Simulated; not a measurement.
# Magnetic state of EuClF from several starts, part 2 of 2

Wanted: the moments of EuClF and the energy of each order that was tried.

Plane-wave spin-polarised DFT; first run at PBE with U = 4.8 eV on Eu f; each input names its own settings.

So far. Step 3 (Run 2 (antiferro +−)): The run ends antiferromagnetic, with moments up to 6.75 μB, 0.0757 meV an atom below the first run in free energy. Step 4 (Start 3: antiferro q=(0,0,1/2) +−+−): The run ends antiferromagnetic, with moments up to 6.75 μB, 0.129 meV an atom below the first run in free energy.

**5. Run 4 (antiferro q=(0,0,1/2) +−−+)**

Level of this step: PBE with U = 4.8 eV on Eu f; plane-wave spin-polarised DFT, collinear, default PAW files, self-consistent single point.

A self-consistent run from these starting moments shows which magnetic state they lead to.

This order needs a doubled cell of 12 atoms.

input.yaml

```yaml
crystal:
  lattice:
    - [4.08367072, 0.0, 0.0]
    - [0.0, 4.08367072, 0.0]
    - [0.0, 0.0, 13.95706458]
  atoms:
    - { symbol: Eu, position: [0.0, 0.5, 0.39700901], spin: 7.0 }
    - { symbol: Eu, position: [0.0, 0.5, 0.89700901], spin: -7.0 }
    - { symbol: Eu, position: [0.5, 0.0, 0.10299099], spin: -7.0 }
    - { symbol: Eu, position: [0.5, 0.0, 0.60299099], spin: 7.0 }
    - { symbol: Cl, position: [0.0, 0.5, 0.17750189] }
    - { symbol: Cl, position: [0.0, 0.5, 0.67750189] }
    - { symbol: Cl, position: [0.5, 0.0, 0.32249811] }
    - { symbol: Cl, position: [0.5, 0.0, 0.82249811] }
    - { symbol: F, position: [0.0, 0.0, 0.0] }
    - { symbol: F, position: [0.0, 0.0, 0.5] }
    - { symbol: F, position: [0.5, 0.5, 0.0] }
    - { symbol: F, position: [0.5, 0.5, 0.5] }
magnetization:
  spin_polarized: true
kpoints:
  mp_grid: { grid: [6, 6, 2] }
hamiltonian:
  xc: pbe
  hubbard: { sites: [{ species: Eu, l: f, u_eff: 4.8 }] }
scf:
  occupations: { method: fermi_dirac, width: 0.1 }
checkpoint:
  write: ground.run
  compress: false
  write_wavefunctions: false
  write_every: 100000
```

Started as:

```sh
$ dft run input.yaml --threads 8 --pin off --max-ram 15360MiB --backend cpu --events-out ev --progress --plain --runs-dir out
```

Numbers of over 12 decimals in the logs are rounded to 6 here.

Log:

```text
[...]
Crystal: 12 atoms, lattice volume = 232.753 Å³
Basis set: ecut = 420 eV, 4567 PW (Γ)
Bands: 94, of which v1, the nominal top of the filled ones, is band 62 counted from 1 (61 counted from 0)
Symmetry: 16 space group operations
[...]
k-points: 20 of 72
[...]
k-point 1 ↑: bands = [... 58 lower, 8.9065, 8.9065, 8.9419, 8.9419, 11.9116, 12.3149, 12.8206, 13.0378, ... 28 higher]
  k-point 2 ↑: bands = [... 58 lower, 8.9113, 8.9185, 8.9196, 8.9478, 12.3277, 13.0563, 13.0903, 13.1391, ... 28 higher]
  k-point 19 ↓: bands = [... 58 lower, 8.8822, 8.8822, 8.9804, 8.9804, 14.1316, 14.1316, 14.2173, 14.2173, ... 28 higher]
Occupation matrices written to <dir>
[key lines of the parts left out:]
SCF converged after 14 iterations (7 of them in the search for the orbital order of the open f shells)
Magnetization: 0.0000 μB (62.0000 up, 62.0000 down)
Free energy (F): -42643.213651 eV
Fermi energy:    10.682321 eV
```

The job ended after 26 s (8 threads of AMD EPYC 7R43, shared host; peak memory 1.6 GiB).

The run ends antiferromagnetic, with moments up to 6.75 μB, 0.0953 meV an atom above the first run in free energy.

**6. Run 5 (antiferro q=(1/2,1/2,0) +−+−)**

This order needs a doubled cell of 12 atoms.

This run holds the same structure in another cell (a 4.084 → 8.167 Å, b 4.084 → 5.775 Å, c 13.957 → 6.979 Å, γ 90.0 → 45.0°).

input.yaml, the sections that differ from step 5:

```yaml
crystal:
  lattice:
    - [8.16734144, 0.0, 0.0]
    - [4.08367072, 4.08367072, 0.0]
    - [0.0, 0.0, 6.97853229]
  atoms:
    - { symbol: Eu, position: [0.75, 0.5, 0.79401802], spin: 7.0 }
    - { symbol: Eu, position: [0.25, 0.5, 0.79401802], spin: -7.0 }
    - { symbol: Eu, position: [0.25, 0.0, 0.20598198], spin: 7.0 }
    - { symbol: Eu, position: [0.75, 0.0, 0.20598198], spin: -7.0 }
    - { symbol: Cl, position: [0.75, 0.5, 0.35500378] }
    - { symbol: Cl, position: [0.25, 0.5, 0.35500378] }
    - { symbol: Cl, position: [0.25, 0.0, 0.64499622] }
    - { symbol: Cl, position: [0.75, 0.0, 0.64499622] }
    - { symbol: F, position: [0.0, 0.0, 0.0] }
    - { symbol: F, position: [0.5, 0.0, 0.0] }
    - { symbol: F, position: [0.0, 0.5, 0.0] }
    - { symbol: F, position: [0.5, 0.5, 0.0] }
kpoints:
  mp_grid: { grid: [6, 6, 4] }
# magnetization, hamiltonian, scf, checkpoint: as in step 5
```

Log:

```text
[...]
Crystal: 12 atoms, lattice volume = 232.753 Å³
Basis set: ecut = 420 eV, 4587 PW (Γ)
Bands: 94, of which v1, the nominal top of the filled ones, is band 62 counted from 1 (61 counted from 0)
Symmetry: 8 space group operations
[...]
k-points: 48 of 144
[...]
k-point 1 ↑: bands = [... 58 lower, 8.8759, 8.8945, 8.9064, 8.9085, 12.1075, 12.9281, 13.3731, 13.8012, ... 28 higher]
  k-point 2 ↑: bands = [... 58 lower, 8.8812, 8.8863, 8.8952, 8.9058, 12.5730, 12.7870, 13.5904, 13.9438, ... 28 higher]
  k-point 47 ↓: bands = [... 58 lower, 8.8754, 8.9143, 8.9274, 8.9355, 13.7465, 13.7803, 13.9572, 13.9660, ... 28 higher]
Occupation matrices written to <dir>
[key lines of the parts left out:]
SCF converged after 15 iterations (10 of them in the search for the orbital order of the open f shells)
Magnetization: 0.0000 μB (62.0000 up, 62.0000 down)
Free energy (F): -42643.215892 eV
Fermi energy:    10.740205 eV
```

The job ended after 73 s (8 threads; peak memory 2.5 GiB; 7 min of CPU time).

The run ends antiferromagnetic, with moments up to 6.75 μB, 0.0914 meV an atom below the first run in free energy.

**7. The states side by side**

Lowest of the starts tried; no proof of the ground state. Ranking, by row:

| typed order | final state | order kept | energy over the lowest (meV an atom) | energy (meV a magnetic atom) | largest moment (μB) | net moment (μB a cell) | atoms |
| --- | --- | --- | --- | --- | --- | --- | --- |
| antiferro q=(0,0,1/2) +-+- | antiferromagnetic | yes | 0 | 0 | 6.75 | 0 | 12 |
| antiferro q=(1/2,1/2,0) +-+- | antiferromagnetic | yes | 0.038 | 0.114 | 6.749 | 0 | 12 |
| antiferro +- | antiferromagnetic | yes | 0.054 | 0.161 | 6.75 | 0 | 6 |
| ferro ++ | ferromagnetic | yes | 0.129 | 0.388 | 6.75 | 14 | 6 |
| antiferro q=(0,0,1/2) +--+ | antiferromagnetic | yes | 0.225 | 0.674 | 6.75 | 0 | 12 |

**8. Against a Heisenberg model**

Couplings from a run on the lowest state (constrained moments), the nearest shells, then any above a tenth of the largest J:

| pair | distance (Å) | mean J (meV) | range within the shell (meV) |
| --- | --- | --- | --- |
| Eu–Eu | 4.07 | 4.1e-4 | 0 |
| Eu–Eu | 4.08 | -0.0966 | 0 |
| Eu–Eu | 5.02 | 0.0412 | 0 |
| Eu–Eu | 5.78 | 0.0678 | 0 |
| Eu–Eu | 6.98 | 0.0154 | 0 |
| Eu–Eu | 7.07 | 0.00146 | 0 |
| Eu–Eu | 7.65 | -9.2e-4 | 0 |
| Eu–Eu | 8.09 | -4.0e-5 | 0 |

With E = −Σ J e·e over ordered pairs, summed pair by pair out to 11.19 Å, the orders cost (meV a magnetic atom):

| typed order | self-consistent | from the couplings |
| --- | --- | --- |
| antiferro q=(0,0,1/2) +-+- | 0.0 | 0.0 |
| antiferro q=(1/2,1/2,0) +-+- | 0.1 | -0.7 |
| antiferro +- | 0.2 | 0.3 |
| ferro ++ | 0.4 | -0.1 |
| antiferro q=(0,0,1/2) +--+ | 0.7 | 0.3 |

**9. Results**

| Item | Value |
| --- | --- |
| lowest state found | antiferromagnetic (typed antiferro q=(0,0,1/2) +−+−) |
| largest site moment in that state | 6.75 μB |
| net moment a cell in that state | 0 μB |
| next state | antiferromagnetic, 0.114 meV a magnetic atom higher |

In words: Of the runs that finished, the antiferromagnetic state from the start «antiferro q=(0,0,1/2) +−+−» lies lowest, with moments up to 6.75 μB, 0.11 meV a magnetic atom below the next, another antiferromagnetic state. The two lowest states lie so close that the mesh, the functional or spin–orbit coupling could swap them. The moments on Eu change by no more than 1 % between the orders, so they keep their size. A coupling run on the lowest state with moments reads a negative rotation (-2.4 meV a cell at q = (0.43, 0.43, 0.00) of its cell, a point of a coarse mesh), so another order, collinear or not, may lie lower; for orders in the ranking the self-consistent energies outweigh this reading. The couplings rank the orders otherwise than the self-consistent runs; why was not tested.

To bear in mind: The k meshes of the cells are not all equivalent, which blurs small differences. Only 5 distinct end states were reached, which is no proof of the ground state: further patterns and wavevectors are not in the ranking. The cell is a computed entry of a database, at its computed volume; whether it is the phase that this substance takes at low temperature was not checked, so the results belong to this structure alone. The 4f shell is half filled, so it carries no orbital moment to first order.

[Logs and program files are shortened in this print: banners, set-up blocks, solver, clock and traceback lines can be left out without a mark of their own.]

[Logs are printed without paths, hosts, clocks, repeated set-up lines and the standing remarks that a program may print on its own settings, such as how far it seeks lower states.]

[Hosts, paths, dates, database ids (printed as entryN), source tags and the programs' standing remarks are cut or masked in the printed files.]

[Where a cell is said to come from a database of computed structures, the database is the Materials Project.]
